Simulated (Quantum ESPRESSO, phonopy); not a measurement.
# KI: gap against volume, fitted and tested on a withheld row

System: KI, 1 K and 1 I in the cell, space group Fm-3m. From the study “Grüneisen parameters and expansion of KI (Fm-3m)”.

Method: DFT PBE+D3(BJ), scalar-relativistic, plane waves, GBRV ultrasoft pseudopotentials (Quantum ESPRESSO 7.5). Settings shared by all rows: cutoff 40 Ry. The fitted bulk modulus rises from 12.9 to 17.6 GPa between 100 and 450 K while the crystal expands, which a sound fit does not give, so modulus and expansion are not to be trusted. The printed pressures lie 0.46 GPa below −dE/dV of the same runs on average, in a series that spans 1.3 GPa: energy and stress disagree, as they do when the basis is incomplete, so the pressures are not converged, and volume, bulk modulus and expansion from the fit are rough. The supercell is 8.2 Å across at its narrowest and was not tested against a larger one: only its own wavevectors are exact, and acoustic branches between them, with the entropy at low temperature, can be off.

Computed values, one withheld:

| volume (Å³/atom) | gap (eV) |
| --- | --- |
| 41.042 | ? |
| 41.88 | 4.087 |
| 42.717 | 4.038 |
| 43.555 | 3.992 |
| 44.393 | 3.947 |
| 45.44 | 3.894 |

What gap should the row at volume = 41.042 Å³/atom hold? Fit a suitable law to the other rows.

**Law.** While the same band edges bound the gap, it moves smoothly with the deformation; a parabola in u = ln(V/43.555) holds the slope and its change. In symbols, E_g = c0 + c1 u + c2 u², with gap in eV.

**Fit.** Least squares on 5 rows gives c0 = 3.99171, c1 = -2.36914 and c2 = 1.48895.

| volume (Å³/atom) | u | computed | fit | computed − fit |
| --- | --- | --- | --- | --- |
| 41.88 | -0.039216 | 4.087 | 4.0869 | 0.0001 |
| 42.717 | -0.019428 | 4.038 | 4.0383 | -0.0003 |
| 43.555 | 0 | 3.992 | 3.9917 | 0.0003 |
| 44.393 | 0.019057 | 3.947 | 3.9471 | -0.0001 |
| 45.44 | 0.042368 | 3.894 | 3.8940 | 0.0000 |

The slope at u = 0 is -2.37 eV per unit of ln V, the volume deformation potential of the gap.

**Prediction.** At volume = 41.042 Å³/atom, u = -0.059429, so the law predicts 4.1378 eV. The computed value is 4.138 eV, within one unit of its last digit of the prediction. The row lies beyond the fitted rows, so this is an extrapolation. The miss is of the size of the rounding of the printed values.

Measured cost of this study's runs, whether or not they are used above (PBE+D3(BJ), KI, cutoff 40 Ry), on shared hosts:

| program | run | atoms | k-mesh | supercell | hardware | runs | wall time |
| --- | --- | --- | --- | --- | --- | --- | --- |
| Quantum ESPRESSO's pw.x | SCF | 2 | 4×4×4 | – | 4 MPI ranks of Intel Xeon Platinum 8259CL at 2.50GHz (Skylake/Cascade Lake) | 1 | 5.9 s |
| Quantum ESPRESSO's pw.x | cell relaxation | 2 | 6×6×6 | – | 4 MPI ranks of Intel Xeon Platinum 8259CL at 2.50GHz (Skylake/Cascade Lake) | 1 | 49 s |
| Quantum ESPRESSO's pw.x | SCF | 2 | 8×8×8 | – | 4 MPI ranks of Intel Xeon Platinum 8259CL at 2.50GHz (Skylake/Cascade Lake) | 6 | 14 to 17 s each |
| Quantum ESPRESSO's d3hess.x | Hessian of the dispersion term | 2 | 8×8×8 | – | 1 thread of Intel Xeon Platinum 8259CL at 2.50GHz (Skylake/Cascade Lake) | 6 | 2.3 to 2.6 s each |
| Quantum ESPRESSO's ph.x | phonons by linear response | 2 | 8×8×8 | – | 4 MPI ranks of Intel Xeon Platinum 8259CL at 2.50GHz (Skylake/Cascade Lake) | 6 | 2.5 to 3 min each |
| Quantum ESPRESSO's pw.x | SCF | 16 in the unit cell | 2×2×2 | 2×2×2 | 2 MPI ranks of Intel Xeon Platinum 8259CL at 2.50GHz (Skylake/Cascade Lake) | 7 | 5.4 to 7.8 min each |

Each time is that of one step. Some steps read the files of earlier runs, which need not all be listed here.

[Hosts, paths, dates, database ids (printed as entryN), source tags and the programs' standing remarks are cut or masked in the printed files.]

[A step with changed settings may run another functional than the one named; its input shows which.]
